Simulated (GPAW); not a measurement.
**Energy-loss spectra of TaN at finite momentum**

Aim: the loss function of TaN against energy and momentum transfer, as electron energy-loss or inelastic X-ray scattering sees it.

Program: GPAW 26.7.0. Level of theory: DFT, PBE, plane-wave PAW (GPAW data sets), scalar-relativistic, linear-response TDDFT with the ALDA kernel, finite momentum transfer. Results are calculated unless marked as measured.

### Step 1. The structure

Symmetry: Fm-3m, No. 225, cubic system. Conventional cell: a = 4.358 Å, b = 4.358 Å, c = 4.358 Å, α = 90.00°, β = 90.00°, γ = 90.00°. Ta has 6 N at 2.18 Å nearest. N has 6 Ta at 2.18 Å nearest. Farther neighbours and most contacts between anions are not listed.

### Step 2. Ground state

The self-consistent density comes first; it also tells whether there is a gap, which decides the occupations and the need for a Drude term.

This step: DFT, PBE, plane-wave PAW (GPAW data sets), scalar-relativistic, ground state (GPAW 26.7.0).

Input file gs.py:

```python
from ase import Atoms
from ase.dft.bandgap import bandgap
from gpaw import GPAW, PW, FermiDirac

atoms = Atoms(['Ta', 'N'],
              cell=[[0.000000000000, 2.179000000000, 2.179000000000],
                    [2.179000000000, 0.000000000000, 2.179000000000],
                    [2.179000000000, 2.179000000000, 0.000000000000]],
              scaled_positions=[[0.500000000000, 0.500000000000, 0.500000000000],
                                [0.000000000000, 0.000000000000, 0.000000000000]],
              pbc=[True, True, True])
atoms.calc = GPAW(mode=PW(500), xc='PBE', kpts={'size': (10, 10, 10), 'gamma': True},
                  occupations=FermiDirac(0.05), maxiter=150, txt='gs.txt')
print('energy (eV)', atoms.get_potential_energy())
print('Fermi level (eV)', atoms.calc.get_fermi_level())
print('valence electrons', atoms.calc.get_number_of_electrons())
print('gap (eV)', bandgap(atoms.calc, output=None)[0])
print('direct gap (eV)', bandgap(atoms.calc, direct=True, output=None)[0])
atoms.calc.write('gs.gpw')
```

On the command line:

```bash
$ OMP_NUM_THREADS=1 python gs.py
```

Numbers of over 12 decimals in the logs are rounded to 6 here.

Log:

```text
__  _  _
 | _ |_)|_||  |
 |__||  | ||/\| - 26.7.0

Versions:
  Python: 3.12.14
  ASE:    3.29.0
  Numpy:  2.5.5
  Scipy:  1.18.1
  Libxc:  7.0.0

Input parameters:
  mode=PW(ecut=500.0),
  kpts=MonkhorstPack(size=(10, 10, 10), gamma=True),
  maxiter=150,
  occupations=Occupations(name='fermi-dirac', width=0.05, fixmagmom=False),
  xc=XC(name='PBE')

Diagonalizing LCAO Hamiltonian
Converting LCAO to pw mode

[...]
| band index |      eig [eV] | occ [0-2] |
|          0 |       -53.268 |     2.000 |
|        ... |               |           |
|          3 |       -19.705 |     2.000 |
|          4 |        -3.069 |     2.000 |
[...]
|         13 |        17.762 |     0.000 |
|         14 |        40.595 |     0.000 |

No gap
No difference between direct/indirect transitions

--- standard output ---
energy (eV) -19.362970
Fermi level (eV) 16.082390
valence electrons 18.0
gap (eV) 0.0
direct gap (eV) 0.0
[key lines of the parts left out:]
Converged in 9 steps
Free energy:     -19.365844
dipole moment: (-10.842636, -10.842636, -10.842636)  # |e|*Ang
```

Wall time 8 s (1 thread of Arm Neoverse V1, shared host); peak memory 0.13 GiB.

Read-outs, printed or worked out from the files:

| Property | Result |
| --- | --- |
| energy | -19.36 eV |
| Fermi energy | 16.08 eV |
| electrons | 18 |

There are states at the Fermi level within the smearing, so the occupations stay smeared.

### Step 3. Bands for the response

The response needs many more empty bands than the density does.

This step: DFT, PBE, plane-wave PAW (GPAW data sets), scalar-relativistic, bands at fixed density (GPAW 26.7.0).

Input file nscf.py:

```python
from ase.dft.bandgap import bandgap
from gpaw import GPAW, FermiDirac

calc = GPAW('gs.gpw').fixed_density(kpts={'size': (18, 18, 18), 'gamma': True}, nbands=35, convergence={'bands': 29},
                                    occupations=FermiDirac(0.05), txt='nscf.txt')
print('gap (eV)', bandgap(calc, output=None)[0])
print('direct gap (eV)', bandgap(calc, direct=True, output=None)[0])
print('top band over the Fermi level (eV)', min(calc.get_eigenvalues(kpt=k)[28] for k in range(len(calc.get_ibz_k_points()))) - calc.get_fermi_level())
calc.write('full.gpw', mode='all')
```

On the command line:

```bash
$ OMP_NUM_THREADS=1 python nscf.py
```

Log:

```text
Diagonalizing LCAO Hamiltonian
Converting LCAO to pw mode
convergence criteria:
- Maximum integral of absolute [eigenst]ate change: 4e-08 eV^2 / valence electron
maximum number of iterations: 150

SCF iterations
|iter     |      energy | eigst |  dens |
|iter:   1||             | +3.21 |       |
|iter:   2||             | +1.31 |       |
|iter:   3||             | -0.32 |       |
[...]
|iter:   7||             | -6.49 |       |
|iter:   8||             | -7.35 |       |
|iter:   9||             | -8.02c|       |
SCF steps: 9
  __  _  _
 | _ |_)|_||  |
 |__||  | ||/\| - 26.7.0

Versions:
  Python: 3.12.14
  ASE:    3.29.0
  Numpy:  2.5.5
  Scipy:  1.18.1
  Libxc:  7.0.0

Input parameters:
  mode=PW(ecut=500.0),
  convergence={'bands': 29},
  gpts=array([16, 16, 16]),
  kpts=MonkhorstPack(size=(18, 18, 18), gamma=True),
  maxiter=150,
  nbands=35,
  occupations=Occupations(name='fermi-dirac', width=0.05, fixmagmom=False),
  parallel={},
  xc=XC(name='PBE')

--- standard output ---
gap (eV) 0.0
direct gap (eV) 0.0
top band over the Fermi level (eV) 37.385555
```

It took 54 s on 1 thread; peak memory 0.22 GiB.

### Step 4. Loss with ALDA

ALDA on top of RPA lets exchange and correlation respond too.

This step: DFT, PBE, plane-wave PAW (GPAW data sets), scalar-relativistic, linear-response TDDFT with the ALDA kernel, finite momentum transfer (GPAW 26.7.0).

Input file eels.py:

```python
import numpy as np
from gpaw.response.df import DielectricFunction

df = DielectricFunction('full.gpw', frequencies={'type': 'nonlinear', 'domega0': 0.03, 'omega2': 8},
                        ecut=60,
                        eta=0.2,
                        nbands=29,
                        txt='df.txt')
for i, q_c in enumerate([[0.0555555556, 0.0000000000, 0.0000000000], [0.1111111111, 0.0000000000, 0.0000000000], [0.1666666667, 0.0000000000, 0.0000000000], [0.2222222222, 0.0000000000, 0.0000000000], [0.3333333333, 0.0000000000, 0.0000000000], [0.3888888889, 0.0000000000, 0.0000000000]]):
    df.get_eels_spectrum(xc='ALDA', q_c=np.array(q_c), filename=f'eels_{i}.csv')
```

On the command line:

```bash
$ OMP_NUM_THREADS=1 python eels.py
```

Log:

```text
Using integrator: PointIntegrator
NonLinearFrequencyDescriptor(from 0.000 to 114.687 eV, 552 points)
Nonperiodic BCs:  [False False False]
Using integrator: PointIntegrator
NonLinearFrequencyDescriptor(from 0.000 to 114.687 eV, 552 points)
Nonperiodic BCs:  [False False False]
Using integrator: PointIntegrator

Calculating chi0 body with:
    Ground state adapter containing:
    Number of spins: 1
    Number of kpoints: 5832
    Number of irreducible kpoints: 195
    Number of completely occupied states: 8
    Number of partially occupied states: 13

    Linear response parametrization:
    q_c: [0.0555555556, 0.0, 0.0]
    Number of frequency points: 552
    Planewave cutoff: 60.0
    Number of bands: 29
    Number of planewaves: 18
    Broadening (eta): 0.2

Integrating chi0 body.

Symmetries of q_c:
    Direct symmetries (Uq -> q): 6
    Indirect symmetries (TUq -> q): 0
In total 6 allowed symmetries.

1140 groups of equivalent kpoints. 80.452675% reduction.

Integral kind: spectral function
```

It took 2.3 min on 1 thread; peak memory 0.42 GiB.

Read-outs, printed or worked out from the files:

```
centre of weight of the strongest loss peak in the window : 26.11 eV
```

The loss function −Im 1/ε(q,E) has structure finer than the step of the table below, so its rows give means over 2 eV, whole bins alone (the curve runs from 0 to 36 eV). Peaks (eV: height): q = 0.14 Å⁻¹ 25.1: 2.24, 28.2: 1.59; q = 0.28 Å⁻¹ 25.6: 2.04; q = 0.42 Å⁻¹ 25.8: 1.91; q = 0.55 Å⁻¹ 26.1: 1.72; q = 0.83 Å⁻¹ 21.0: 0.876, 25.8: 1.30, 29.5: 1.36.

The momentum lies along (-0.58, 0.58, 0.58); sum at mesh points, not converged in k. Table of loss function −Im 1/ε(q,E) by energy loss; means over each step:

```
energy loss (eV)  q = 0.14 Å⁻¹  q = 0.28 Å⁻¹  q = 0.42 Å⁻¹  q = 0.55 Å⁻¹  q = 0.83 Å⁻¹  q = 0.97 Å⁻¹
               2        0.0140        0.0138        0.0181        0.0212        0.0252        0.0255
               4         0.171         0.160         0.141         0.121        0.0899        0.0830
               6         0.144         0.145         0.145         0.143         0.133         0.119
               8         0.129         0.123         0.115         0.108         0.102         0.108
              10         0.148         0.147         0.150         0.150         0.136         0.129
              12         0.153         0.158         0.162         0.165         0.172         0.171
              14         0.252         0.263         0.277         0.295         0.332         0.350
              16         0.505         0.499         0.503         0.505         0.512         0.515
              18         0.719         0.697         0.669         0.634         0.564         0.529
              20         0.864         0.848         0.833         0.841         0.831         0.773
              22         0.819         0.880         0.918         0.892         0.771         0.695
              24          1.40          1.29          1.18          1.10         0.920         0.888
              26          1.86          1.81          1.71          1.52          1.15          1.02
              28          1.42          1.41          1.39          1.36          1.20          1.01
              30          1.11          1.12          1.14          1.18          1.20          1.13
              32         0.899         0.900         0.892         0.873         0.865         0.883
              34         0.511         0.527         0.551         0.580         0.661         0.701
```

### Step 5. Loss at finite momentum

The inverse dielectric function at finite momentum is what electrons and inelastic X-rays measure.

This step: DFT, PBE, plane-wave PAW (GPAW data sets), scalar-relativistic, RPA, finite momentum transfer (GPAW 26.7.0).

eels.py, as its differences from that of step 4:

```diff
@@ -9,2 +9,2 @@
 for i, q_c in enumerate([[0.0555555556, 0.0000000000, 0.0000000000], [0.1111111111, 0.0000000000, 0.0000000000], [0.1666666667, 0.0000000000, 0.0000000000], [0.2222222222, 0.0000000000, 0.0000000000], [0.3333333333, 0.0000000000, 0.0000000000], [0.3888888889, 0.0000000000, 0.0000000000]]):
-    df.get_eels_spectrum(xc='ALDA', q_c=np.array(q_c), filename=f'eels_{i}.csv')
+    df.get_eels_spectrum(xc='RPA', q_c=np.array(q_c), filename=f'eels_{i}.csv')
```

On the command line:

```bash
$ OMP_NUM_THREADS=1 python eels.py
```

Log:

```text
Using integrator: PointIntegrator
NonLinearFrequencyDescriptor(from 0.000 to 114.687 eV, 552 points)
Nonperiodic BCs:  [False False False]
Using integrator: PointIntegrator
NonLinearFrequencyDescriptor(from 0.000 to 114.687 eV, 552 points)
Nonperiodic BCs:  [False False False]
Using integrator: PointIntegrator

Calculating chi0 body with:
    Ground state adapter containing:
    Number of spins: 1
    Number of kpoints: 5832
    Number of irreducible kpoints: 195
    Number of completely occupied states: 8
    Number of partially occupied states: 13

    Linear response parametrization:
    q_c: [0.0555555556, 0.0, 0.0]
    Number of frequency points: 552
    Planewave cutoff: 60.0
    Number of bands: 29
    Number of planewaves: 18
    Broadening (eta): 0.2

Integrating chi0 body.

Symmetries of q_c:
    Direct symmetries (Uq -> q): 6
    Indirect symmetries (TUq -> q): 0
In total 6 allowed symmetries.

1140 groups of equivalent kpoints. 80.452675% reduction.

Integral kind: spectral function
```

Run time: 2.2 min. Hardware: 1 thread; peak memory 0.23 GiB.

The loss function −Im 1/ε(q,E) has structure finer than the step of the table below, so its rows give means over 2 eV, whole bins alone (the curve runs from 0 to 36 eV). Peaks (eV: height): q = 0.14 Å⁻¹ 25.3: 2.26, 28.4: 1.70; q = 0.28 Å⁻¹ 25.8: 2.09, 28.4: 1.63; q = 0.42 Å⁻¹ 25.9: 1.92; q = 0.55 Å⁻¹ 26.3: 1.73; q = 0.83 Å⁻¹ 25.9: 1.24, 29.7: 1.44.

The momentum lies along (-0.58, 0.58, 0.58); sum at mesh points, not converged in k. Table of loss function −Im 1/ε(q,E) by energy loss; means over each step:

```
energy loss (eV)  q = 0.14 Å⁻¹  q = 0.28 Å⁻¹  q = 0.42 Å⁻¹  q = 0.55 Å⁻¹  q = 0.83 Å⁻¹  q = 0.97 Å⁻¹
               2        0.0139        0.0137        0.0178        0.0207        0.0239        0.0238
               4         0.170         0.158         0.138         0.117        0.0853        0.0771
               6         0.144         0.145         0.144         0.142         0.128         0.112
               8         0.129         0.122         0.114         0.106        0.0969         0.102
              10         0.147         0.146         0.148         0.147         0.129         0.121
              12         0.153         0.157         0.159         0.161         0.161         0.157
              14         0.248         0.258         0.269         0.282         0.307         0.308
              16         0.496         0.489         0.491         0.491         0.488         0.487
              18         0.733         0.706         0.671         0.628         0.543         0.500
              20         0.892         0.869         0.844         0.838         0.800         0.732
              22         0.829         0.887         0.918         0.889         0.759         0.676
              24          1.38          1.28          1.18          1.09         0.890         0.840
              26          1.94          1.87          1.73          1.52          1.12         0.974
              28          1.49          1.48          1.46          1.43          1.22          1.01
              30          1.18          1.20          1.23          1.27          1.28          1.19
              32         0.885         0.892         0.892         0.886         0.898         0.914
              34         0.526         0.541         0.563         0.592         0.677         0.717
```

### Step 6. Results

* centre of weight of the strongest loss peak in the window (loss with ALDA, q = 0.14 per Å): 26.1 eV

What this shows: At q = 0.14 Å⁻¹ the loss function has distinct maxima near 19.7 eV, 25.2 eV, 28.2 eV and 32.0 eV. Loss with ALDA: the centre of weight of the main loss peak, taken over the points above half height, moves from 26.1 eV at q = 0.14 Å⁻¹ to 27.0 eV at 0.55 Å⁻¹. Heights and fine structure depend on the k-mesh and the broadening typed. Spin-orbit coupling is left out although heavy atoms are present. The window ends at 36 eV, and stronger loss can lie above it. 

[Machine, clock and banner lines and Python warnings are left out of the logs.]

[Logs are printed without paths, hosts, clocks, repeated set-up lines and the standing remarks that a program may print on its own settings, such as how far it seeks lower states.]

[Hosts, paths, dates, database ids (printed as entryN), source tags and the programs' standing remarks are cut or masked in the printed files.]
